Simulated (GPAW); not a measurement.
# Magnetic state of CePRuO from several starts

Wanted: the moments of CePRuO and the energy of each order that was tried.

Main program and level: GPAW 26.7.0; PBE with U = 6 eV on Ce f; plane waves with GPAW's PAW setups, scalar-relativistic.

### Step 1. Starting point

Symmetry: P4/nmm, No. 129, tetragonal system. Conventional cell: a = 4.021 Å, b = 4.021 Å, c = 8.019 Å, α = 90.00°, β = 90.00°, γ = 90.00°. Ce has 4 O at 2.35 Å nearest. P has 4 Ru at 2.33 Å nearest. Nearest to Ru lie 4 P at 2.33 Å. O has 4 Ce at 2.35 Å nearest. Farther neighbours and most contacts between anions are not listed.

Structure file:

```
Ce P Ru O
1.0
     4.02087    0.00000    0.00000
     0.00000    4.02087    0.00000
     0.00000    0.00000    8.01921
Ce P Ru O
2 2 2 2
Cartesian
  0.0000 2.0104 6.8088
  2.0104 0.0000 1.2104
  2.0104 0.0000 5.1888
  0.0000 2.0104 2.8304
  0.0000 0.0000 4.0096
  2.0104 2.0104 4.0096
  2.0104 2.0104 0.0000
  0.0000 0.0000 0.0000
```

The cell comes from a database of computed structures and need not be the stable phase.

### Step 2. Start 1: ferro ++

Parallel moments need no larger cell; this start tests for a ferromagnetic state only. A Hubbard term is added for the open shell, at a value in common use.

order1.py reads:

```python
import json
import numpy as np
from ase import Atoms
from ase.parallel import paropen, parprint
from gpaw import GPAW

atoms = Atoms(['Ce', 'Ce', 'P', 'P', 'Ru', 'Ru', 'O', 'O'],
    cell=[[4.020868, 0.0, 0.0],
         [0.0, 4.020868, 0.0],
         [0.0, 0.0, 8.019212]],
    scaled_positions=[[0.0, 0.5, 0.849063],
         [0.5, 0.0, 0.150937],
         [0.5, 0.0, 0.64705],
         [0.0, 0.5, 0.35295],
         [0.0, 0.0, 0.5],
         [0.5, 0.5, 0.5],
         [0.5, 0.5, 0.0],
         [0.0, 0.0, 0.0]],
    pbc=True,
    magmoms=[1.0, 1.0, 0.0, 0.0, 0.0, 0.0, 0.0, 0.0])
atoms.calc = GPAW(mode={'name': 'pw', 'ecut': 700},
    xc='PBE',
    kpts={'size': (8, 8, 4), 'gamma': True},
    occupations={'name': 'fermi-dirac', 'width': 0.05},
    convergence={'density': 1e-05, 'energy': 1e-05},
    maxiter=200,
    setups={'Ce': ':f,6.0'},
    txt='order1.txt')
e = atoms.get_potential_energy(force_consistent=True)
res = {'free_energy': e, 'energy_sigma0': atoms.get_potential_energy(), 'fermi_energy': atoms.calc.get_fermi_level()}
res['moments'] = atoms.get_magnetic_moments().tolist()
res['total'] = atoms.get_magnetic_moment()
parprint('site moments (muB):', np.round(res['moments'], 3))
parprint(f"total moment: {res['total']:.3f} muB")
parprint(f'free energy: {e:.6f} eV')
atoms.calc.write('order1.gpw')
with paropen('results.json', 'w') as f:
    json.dump(res, f)
```

The run is started by

```console
$ OMP_NUM_THREADS=1 mpirun -n 4 gpaw python order1.py > order1.log
```

Output:

```text
site moments (muB): [ 0.929  0.929 -0.001 -0.001  0.01   0.01  -0.013 -0.013]
total moment: 1.997 muB
free energy: -65.274319 eV

--- order1.txt ---
Input parameters:
  mode=PW(ecut=700),
  convergence={'density': 1e-05, 'energy': 1e-05},
  kpts=MonkhorstPack(size=(8, 8, 4), gamma=True),
  maxiter=200,
  occupations=Occupations(name='fermi-dirac', width=0.05),
  setups={'Ce': ':f,6.0'},
  xc=XC(name='PBE')

Diagonalizing LCAO Hamiltonian
Converting LCAO to pw mode
   .---------.
  /|         |
 * |         |
 |Ce         |
 | |         |
 | |         |
 | |  PRu    |
 Ru|         |
 | |         |
 | |         |
 | .--Ce-----.
 |/    O    /
 O---------*

Atoms  # Å, Bohr magnetons
|   | symbol |        x |        y |        z |    initial magnetic moments |
|---|--------|----------|----------|----------|-----------------------------|
| 0 |     Ce | 0.000000 | 2.010434 | 6.808816 | ( 0.0000,  0.0000,  1.0000) |
| 1 |     Ce | 2.010434 | 0.000000 | 1.210396 | ( 0.0000,  0.0000,  1.0000) |
| 2 |      P | 2.010434 | 0.000000 | 5.188831 | ( 0.0000,  0.0000,  0.0000) |
| 3 |      P | 0.000000 | 2.010434 | 2.830381 | ( 0.0000,  0.0000,  0.0000) |
| 4 |     Ru | 0.000000 | 0.000000 | 4.009606 | ( 0.0000,  0.0000,  0.0000) |
| 5 |     Ru | 2.010434 | 2.010434 | 4.009606 | ( 0.0000,  0.0000,  0.0000) |
| 6 |      O | 2.010434 | 2.010434 | 0.000000 | ( 0.0000,  0.0000,  0.0000) |
| 7 |      O | 0.000000 | 0.000000 | 0.000000 | ( 0.0000,  0.0000,  0.0000) |

Unit cell  # Å
| periodic |        x |        y |        z |  lengths |    angles |
|----------|----------|----------|----------|----------|-----------|
|      yes | 4.020868 | 0.000000 | 0.000000 | 4.020868 | 90.000000 |
|      yes | 0.000000 | 4.020868 | 0.000000 | 4.020868 | 90.000000 |
|      yes | 0.000000 | 0.000000 | 8.019212 | 8.019212 | 90.000000 |

Number of symmetries: 8

BZ-sampling:
  Number of BZ points: 256
  Number of IBZ points: 45

  Monkhorst-Pack size: [8, 8, 4]
  Monkhorst-Pack shift: [0.0625, 0.0625, 0.125]

K-points  # in reciprocal-cell coordinates
|     |                                coordinates |     weight |
|-----|--------------------------------------------|------------|
|   0 | (  0.00000000,   0.00000000,   0.00000000) | 0.00390625 |
|   1 | (  0.00000000,   0.00000000,   0.25000000) | 0.00781250 |
|   2 | (  0.00000000,   0.00000000,   0.50000000) | 0.00390625 |
|   3 | (  0.12500000,   0.00000000,   0.00000000) | 0.01562500 |
|   4 | (  0.12500000,   0.00000000,   0.25000000) | 0.03125000 |
|   5 | (  0.12500000,   0.00000000,   0.50000000) | 0.01562500 |
|   6 | (  0.12500000,   0.12500000,   0.00000000) | 0.01562500 |
|   7 | (  0.12500000,   0.12500000,   0.25000000) | 0.03125000 |
|   8 | (  0.12500000,   0.12500000,   0.50000000) | 0.01562500 |
|   9 | (  0.25000000,   0.00000000,   0.00000000) | 0.01562500 |
| ... |                                            |            |
|  44 | (  0.50000000,   0.50000000,   0.50000000) | 0.00390625 |

Plane wave coefficients: 5504
Cutoff: 700.0 eV

Spin-components: 2 (collinear spins)
Bands:           52
Projectors:      48
Spin-degeneracy: 1
Datatype:        complex128

Parallelization:
  kpt:    4
  domain: 1
  band:   1

Density:
  Valence electrons: 78.0
  Components: 2
  Grid points: [25 25 49]
  Charge: 0.0  # |e|

Potential:
  Grid points: [25 25 49]

species:
  Ce:
    name:    Cerium
    Z:       58.0
    valence: 12
    core:    46
    charge:  0.0  # [|e|]
    Hubbard: {U: 6.0,  # eV
              l: 3,
              scale: True}
    compensation charges:
      type: gauss
      rc: 0.35  # [Å]
      lmax: 2
    cutoffs:
      filter: 1.17  # [Å]
      core: 2.14  # [Å]
    projectors
    | kind |    occ | energy [eV] | rcut [Å] |
    |------|--------|-------------|----------|
    |   5s |  2.000 |     -40.589 |    1.164 |
    |   6s |  2.000 |      -3.745 |    1.164 |
    |   5p |  6.000 |     -23.225 |    1.164 |
    |   6p |  0.000 |      -1.348 |    1.164 |
    |   5d |  1.000 |      -3.058 |    1.164 |
    |   4f |  1.000 |      -5.376 |    1.164 |
    |    d |        |      24.153 |    1.164 |
    |    f |        |      21.835 |    1.164 |

    Using partial waves for Ce as LCAO basis

  P:
    name:    Phosphorus
    Z:       15.0
    valence: 5
    core:    10
    charge:  0.0  # [|e|]
    compensation charges:
      type: gauss
      rc: 0.30  # [Å]
      lmax: 2
    cutoffs:
      filter: 1.69  # [Å]
      core: 1.81  # [Å]
    projectors
    | kind |    occ | energy [eV] | rcut [Å] |
    |------|--------|-------------|----------|
    |   3s |  2.000 |     -13.968 |    0.953 |
    |   3p |  3.000 |      -5.506 |    0.953 |
    |    s |        |      13.244 |    0.953 |
    |    p |        |      21.705 |    0.953 |
    |    d |        |       0.000 |    0.953 |

    Using partial waves for P as LCAO basis

  Ru:
    name:    Ruthenium
    Z:       44.0
    valence: 16
    core:    28
    charge:  0.0  # [|e|]
    compensation charges:
      type: gauss
      rc: 0.39  # [Å]
      lmax: 2
    cutoffs:
      filter: 2.16  # [Å]
      core: 1.30  # [Å]
    projectors
    | kind |    occ | energy [eV] | rcut [Å] |
    |------|--------|-------------|----------|
    |   4s |  2.000 |     -76.316 |    1.281 |
    |   5s |  1.000 |      -4.236 |    1.281 |
    |   4p |  6.000 |     -46.423 |    1.286 |
    |   5p |  0.000 |      -0.913 |    1.286 |
    |   4d |  7.000 |      -5.203 |    1.254 |
    |    d |        |      22.008 |    1.254 |

    Using partial waves for Ru as LCAO basis

  O:
    name:    Oxygen
    Z:       8.0
    valence: 6
    core:    2
    charge:  0.0  # [|e|]
    compensation charges:
      type: gauss
      rc: 0.21  # [Å]
      lmax: 2
    cutoffs:
      filter: 1.17  # [Å]
      core: 0.83  # [Å]
    projectors
    | kind |    occ | energy [eV] | rcut [Å] |
    |------|--------|-------------|----------|
    |   2s |  2.000 |     -23.961 |    0.688 |
    |   2p |  4.000 |      -9.029 |    0.598 |
    |    s |        |       3.251 |    0.688 |
    |    p |        |      18.182 |    0.598 |
    |    d |        |       0.000 |    0.619 |

    Using partial waves for O as LCAO basis

Reference energy: -751386.427215  # eV

eigensolver:
  PPCG
  Converge bands: occupied
  niter=2

density mixing:
  MSR1-Mixer
  Pratt-step length: 0.05
  Maximum mixing coefficient: 0.75
  Old densities: 10
  SVD Regularization: 0.005
  Good broyden scale: 1.0
  Trust region scale: 1.0
  Backstep threshold: 4.0
  History deletion threshold: 6.0
  Fourier metric: weight=20.0, sigma=0.015

occupation numbers:
  Fermi-Dirac:
    width: 0.0500  # eV

poisson solver:
  ecut: 5600.0  # eV

xc functional:
  name: PBE with 2 nearest neighbor stencil

convergence criteria:
- Maximum integral of absolute [dens]ity change: 1e-05 electrons / valence electron
- Maximum [total energy] change in last 3 cyles: 1e-05 eV / valence electron
- Maximum integral of absolute [eigenst]ate change: 4e-08 eV^2 / valence electron
maximum number of iterations: 200

SCF iterations
|iter     |      energy | eigst |  dens |  magmom |
|---------|-------------|-------|-------|---------|
|iter:   1|  -77.532738 | +0.47 |       |  +1.9881|
|iter:   2|  -65.886185 | +0.66 | -0.45 |  +2.3751|
|iter:   3|  -67.237357 | +0.19 | -0.95 |  +2.2911|
|iter:   4|  -67.022589 | +0.21 | -0.95 |  +1.8115|
|iter:   5|  -63.166820 | -0.16 | -0.70 |  +1.8148|
|iter:   6|  -63.130750 | -1.18 | -1.35 |  +1.6826|
|iter:   7|  -63.225648 | -0.94 | -1.46 |  +1.4087|
|iter:   8|  -63.358251 | -1.68 | -1.73 |  +1.2912|
|iter:   9|  -63.850360 | -1.36 | -1.76 |  +1.1686|
|iter:  10|  -64.405019 | -1.41 | -1.67 |  +1.2578|
|iter:  11|  -64.824455 | -1.50 | -1.61 |  +1.3752|
|iter:  12|  -65.065725 | -0.50 | -1.66 |  +1.9395|
|iter:  13|  -65.226114 | -1.34 | -1.94 |  +1.8029|
|iter:  14|  -65.238013 | -1.66 | -2.10 |  +2.0099|
|iter:  15|  -65.258873 | -2.16 | -2.57 |  +1.9443|
|iter:  16|  -65.260570 | -2.69 | -2.77 |  +1.9962|
|iter:  17|  -65.261994 | -3.44 | -3.08 |  +1.9859|
|iter:  18|  -65.261870 | -4.00 | -3.29 |  +1.9822|
|iter:  19|  -65.261963c| -4.53 | -3.37 |  +1.9932|
|iter:  20|  -65.261972c| -5.18 | -3.88 |  +1.9959|
|iter:  21|  -65.261972c| -5.54 | -4.17 |  +1.9961|
|iter:  22|  -65.261972c| -6.09 | -4.46 |  +1.9965|
|iter:  23|  -65.261972c| -6.71 | -4.54 |  +1.9968|
|iter:  24|  -65.261972c| -7.01 | -4.89 |  +1.9971|
|iter:  25|  -65.261972c| -7.72c| -5.25c|  +1.9973|

Converged in 25 steps
Energy contributions relative to reference atoms: (reference = -751386.427215)

Energy contributions:
  Kinetic:          66.008285
  Coulomb:         -67.048006
  Zero:             -0.793680
  External:          0.000000
  Xc:              -63.416224
  Entropy:          -0.024694
  Spinorbit:         0.000000
  ----------------------------
  Free energy:     -65.274319
  Extrapolated:    -65.261972

dipole moment: (-61.667953, -61.667953, -45.008151)  # |e|*Ang

Total magnetic moment: (0.000000, 0.000000, 1.997265)

Local magnetic moments
|        x |        y |         z |
|----------|----------|-----------|
| 0.000000 | 0.000000 |  0.928896 |  # Ce   0
| 0.000000 | 0.000000 |  0.928896 |  # Ce   1
| 0.000000 | 0.000000 | -0.000801 |  # P    2
| 0.000000 | 0.000000 | -0.000801 |  # P    3
| 0.000000 | 0.000000 |  0.009867 |  # Ru   4
| 0.000000 | 0.000000 |  0.009858 |  # Ru   5
| 0.000000 | 0.000000 | -0.012904 |  # O    6
| 0.000000 | 0.000000 | -0.012908 |  # O    7

Fermi level: 10.646
Eigenvalues  # (at kpt = [0.000, 0.000, 0.000])
| band index |      eig [eV] | occ [0-1] |      eig [eV] | occ [0-1] |
|------------|---------------|-----------|---------------|-----------|
|          0 |       -61.656 |     1.000 |       -61.649 |     1.000 |
|        ... |               |           |               |           |
|         29 |         7.604 |     1.000 |         7.611 |     1.000 |
|         30 |         7.604 |     1.000 |         7.611 |     1.000 |
|         31 |         8.064 |     1.000 |         8.065 |     1.000 |
|         32 |         8.064 |     1.000 |         8.065 |     1.000 |
|         33 |         8.754 |     1.000 |         9.258 |     1.000 |
|         34 |         9.294 |     1.000 |        10.548 |     0.876 |
|         35 |         9.997 |     1.000 |        10.600 |     0.713 |
|         36 |        10.544 |     0.884 |        10.978 |     0.001 |
|         37 |        10.575 |     0.803 |        10.978 |     0.001 |
|         38 |        10.955 |     0.002 |        12.201 |     0.000 |
|         39 |        10.955 |     0.002 |        12.203 |     0.000 |
|         40 |        12.184 |     0.000 |        14.118 |     0.000 |
|         41 |        14.079 |     0.000 |        14.190 |     0.000 |
|         42 |        14.180 |     0.000 |        14.213 |     0.000 |
|         43 |        14.208 |     0.000 |        14.253 |     0.000 |
|         44 |        14.208 |     0.000 |        14.253 |     0.000 |
|        ... |               |           |               |           |
|         51 |        15.229 |     0.000 |        15.502 |     0.000 |

No gap
No difference between direct/indirect transitions
```

Elapsed: 5.3 min, on 4 MPI ranks of Arm Neoverse V1, shared host; peak memory 1.6 GiB; 21 min of CPU time.

Spin moment in the augmentation sphere by atom:

| atom | spin moment in the augmentation sphere (μB) |
| --- | --- |
| Ce1 | 0.929 |
| Ce2 | 0.929 |
| P3 | -0.001 |
| P4 | -0.001 |
| Ru5 | 0.010 |
| Ru6 | 0.010 |
| O7 | -0.013 |
| O8 | -0.013 |

This step gave:

```
magnetization : 1.997 μB
final state   : ferromagnetic
```

After 25 cycles the largest moment stands at 0.929 μB.

### Step 3. Start 2: antiferro +-

Reversing part of the moments tests the sign of the couplings between them.

order2.py is the script of step 2 with these lines changed:

```diff
@@ -19,3 +19,3 @@
     pbc=True,
-    magmoms=[1.0, 1.0, 0.0, 0.0, 0.0, 0.0, 0.0, 0.0])
+    magmoms=[1.0, -1.0, 0.0, 0.0, 0.0, 0.0, 0.0, 0.0])
 atoms.calc = GPAW(mode={'name': 'pw', 'ecut': 700},
@@ -27,3 +27,3 @@
     setups={'Ce': ':f,6.0'},
-    txt='order1.txt')
+    txt='order2.txt')
 e = atoms.get_potential_energy(force_consistent=True)
@@ -35,3 +35,3 @@
 parprint(f'free energy: {e:.6f} eV')
-atoms.calc.write('order1.gpw')
+atoms.calc.write('order2.gpw')
 with paropen('results.json', 'w') as f:
```

The run is started by

```console
$ OMP_NUM_THREADS=1 mpirun -n 4 gpaw python order2.py > order2.log
```

Output:

```text
Input parameters:
  mode=PW(ecut=700),
  convergence={'density': 1e-05, 'energy': 1e-05},
  kpts=MonkhorstPack(size=(8, 8, 4), gamma=True),
  maxiter=200,
  occupations=Occupations(name='fermi-dirac', width=0.05),
  setups={'Ce': ':f,6.0'},
  xc=XC(name='PBE')

Diagonalizing LCAO Hamiltonian
Converting LCAO to pw mode
   .---------.
  /|         |
 * |         |
 |Ce         |
 | |         |
 | |         |
 | |  PRu    |
 Ru|         |
 | |         |
 | |         |
 | .--Ce-----.
 |/    O    /
 O---------*

Atoms  # Å, Bohr magnetons
|   | symbol |        x |        y |        z |    initial magnetic moments |
|---|--------|----------|----------|----------|-----------------------------|
| 0 |     Ce | 0.000000 | 2.010434 | 6.808816 | ( 0.0000,  0.0000,  1.0000) |
| 1 |     Ce | 2.010434 | 0.000000 | 1.210396 | ( 0.0000,  0.0000, -1.0000) |
| 2 |      P | 2.010434 | 0.000000 | 5.188831 | ( 0.0000,  0.0000,  0.0000) |
| 3 |      P | 0.000000 | 2.010434 | 2.830381 | ( 0.0000,  0.0000,  0.0000) |
| 4 |     Ru | 0.000000 | 0.000000 | 4.009606 | ( 0.0000,  0.0000,  0.0000) |
| 5 |     Ru | 2.010434 | 2.010434 | 4.009606 | ( 0.0000,  0.0000,  0.0000) |
| 6 |      O | 2.010434 | 2.010434 | 0.000000 | ( 0.0000,  0.0000,  0.0000) |
| 7 |      O | 0.000000 | 0.000000 | 0.000000 | ( 0.0000,  0.0000,  0.0000) |

Number of symmetries: 4

BZ-sampling:
  Number of BZ points: 256
  Number of IBZ points: 75

  Monkhorst-Pack size: [8, 8, 4]
  Monkhorst-Pack shift: [0.0625, 0.0625, 0.125]

Plane wave coefficients: 5504
Cutoff: 700.0 eV

Spin-components: 2 (collinear spins)
Bands:           51
Projectors:      48
Spin-degeneracy: 1
Datatype:        complex128

Parallelization:
  kpt:    4
  domain: 1
  band:   1

Density:
  Valence electrons: 78.0
  Components: 2
  Grid points: [25 25 49]
  Charge: 0.0  # |e|

Potential:
  Grid points: [25 25 49]

[... setups left out ...]
Reference energy: -751386.427215  # eV

convergence criteria:
- Maximum integral of absolute [dens]ity change: 1e-05 electrons / valence electron
- Maximum [total energy] change in last 3 cyles: 1e-05 eV / valence electron
- Maximum integral of absolute [eigenst]ate change: 4e-08 eV^2 / valence electron
maximum number of iterations: 200

SCF iterations
|iter     |      energy | eigst |  dens |  magmom |
|---------|-------------|-------|-------|---------|
|iter:   1|  -77.479860 | +0.48 |       |  +0.0000|
|iter:   2|  -61.875517 | +0.80 | -0.45 |  +0.0000|
|iter:   3|  -66.933662 | +0.44 | -0.96 |  +0.0000|
|iter:   4|  -63.492247 | +0.07 | -0.96 |  -0.0000|
|iter:   5|  -68.039589 | -0.11 | -1.12 |  -0.0000|
|iter:   6|  -63.275475 | +0.02 | -0.63 |  +0.0000|
[...]
[... 75 iterations left out ...]
[...]
|iter:  92|  -63.900335 | -2.90 | -2.04 |  -0.0722|
|iter:  93|  -63.644941 | -2.43 | -2.04 |  -0.0276|
|iter:  94|  -63.715300 | -2.84 | -2.06 |  +0.0007|
|iter:  95|  -63.678440 | -2.85 | -1.98 |  +0.0310|
```

Run time: 32 min. Hardware: 4 MPI ranks; peak memory 1.9 GiB.

The run was cut off at its time limit.

It was cut off while still iterating. More time helps where the residual falls; where it has stalled, the mixing must change.

### Step 4. Run 3 (no spin polarisation)

A run without seeds gives the energy of the state without moments.

nospin.py is the script of step 3 with these lines changed:

```diff
@@ -18,4 +18,3 @@
          [0.0, 0.0, 0.0]],
-    pbc=True,
-    magmoms=[1.0, -1.0, 0.0, 0.0, 0.0, 0.0, 0.0, 0.0])
+    pbc=True)
 atoms.calc = GPAW(mode={'name': 'pw', 'ecut': 700},
@@ -27,11 +26,7 @@
     setups={'Ce': ':f,6.0'},
-    txt='order2.txt')
+    txt='nospin.txt')
 e = atoms.get_potential_energy(force_consistent=True)
 res = {'free_energy': e, 'energy_sigma0': atoms.get_potential_energy(), 'fermi_energy': atoms.calc.get_fermi_level()}
-res['moments'] = atoms.get_magnetic_moments().tolist()
-res['total'] = atoms.get_magnetic_moment()
-parprint('site moments (muB):', np.round(res['moments'], 3))
-parprint(f"total moment: {res['total']:.3f} muB")
 parprint(f'free energy: {e:.6f} eV')
-atoms.calc.write('order2.gpw')
+atoms.calc.write('nospin.gpw')
 with paropen('results.json', 'w') as f:
```

The run is started by

```console
$ OMP_NUM_THREADS=1 mpirun -n 4 gpaw python nospin.py > nospin.log
```

Output:

```text
free energy: -63.381087 eV

--- nospin.txt ---
Input parameters:
  mode=PW(ecut=700),
  convergence={'density': 1e-05, 'energy': 1e-05},
  kpts=MonkhorstPack(size=(8, 8, 4), gamma=True),
  maxiter=200,
  occupations=Occupations(name='fermi-dirac', width=0.05),
  setups={'Ce': ':f,6.0'},
  xc=XC(name='PBE')

Diagonalizing LCAO Hamiltonian
Converting LCAO to pw mode
   .---------.
  /|         |
 * |         |
[...]
|        ... |               |           |
|         31 |         8.010 |     2.000 |
|         32 |         8.010 |     2.000 |
|         33 |         9.472 |     2.000 |
|         34 |        10.854 |     2.000 |
[...]
|         44 |        12.821 |     0.000 |
|         45 |        12.851 |     0.000 |
|         46 |        12.855 |     0.000 |
|        ... |               |           |
|         50 |        13.048 |     0.000 |

No gap
No difference between direct/indirect transitions

[key lines of the parts left out:]
Free energy:     -63.381087
Converged in 30 steps
dipole moment: (-62.263477, -62.263477, -45.015346)  # |e|*Ang
Fermi level: 11.336
```

It took 3.2 min on 4 MPI ranks; peak memory 1.3 GiB; 13 min of CPU time.

This step gave:

| Item | Value |
| --- | --- |
| final state | non-magnetic (no spin polarisation) |

It lies 947 meV a seeded atom over the first start.

### Step 5. Energies of the orders

These are free energies at a smearing of 0.05 eV, so its entropy term is in the differences. They are divided by the number of seeded atoms, so that cells of unlike size compare.

Orders:

| start | final state | typed order kept | energy over the lowest (meV a seeded atom) | largest site moment (μB) | net moment (μB a primitive cell) | mesh matched | CPU time (s) |
| --- | --- | --- | --- | --- | --- | --- | --- |
| ferro ++ | ferromagnetic | yes | 0 | 0.9289 | 1.997 | yes | 1278 |
| no spin polarisation | non-magnetic | - | 946.6 | 0 | 0 | yes | 756.3 |

### Step 6. What came out

| Property | Result |
| --- | --- |
| lower run | with moments |
| largest site moment | 0.929 μB |
| next state | non-magnetic, 947 meV a seeded atom higher |
| run without spin seeds, over the lowest | 947 meV a seeded atom |

No opposed order could be compared. The parallel start holds moments up to 0.929 μB. 1 start gave no converged result and is missing from the ranking; a lower order may hide there. Under a U a spinless open shell is left with part-filled orbitals, which the U penalises, so its energy is no clean measure of what the moments gain. No antiferromagnetic order was obtained, so the session says nothing on how the moments order. Open f shells have many stationary orbital fillings, so the state need not be the lowest, and spin-only moments miss the orbital part.

[Logs and program files are shortened in this print: banners, set-up blocks, solver, clock and traceback lines can be left out without a mark of their own.]

[Logs are printed without paths, hosts, clocks, repeated set-up lines and the standing remarks that a program may print on its own settings, such as how far it seeks lower states.]

[Hosts, paths, dates, database ids (printed as entryN), source tags and the programs' standing remarks are cut or masked in the printed files.]

[Where a cell is said to come from a database of computed structures, the database is the Materials Project.]
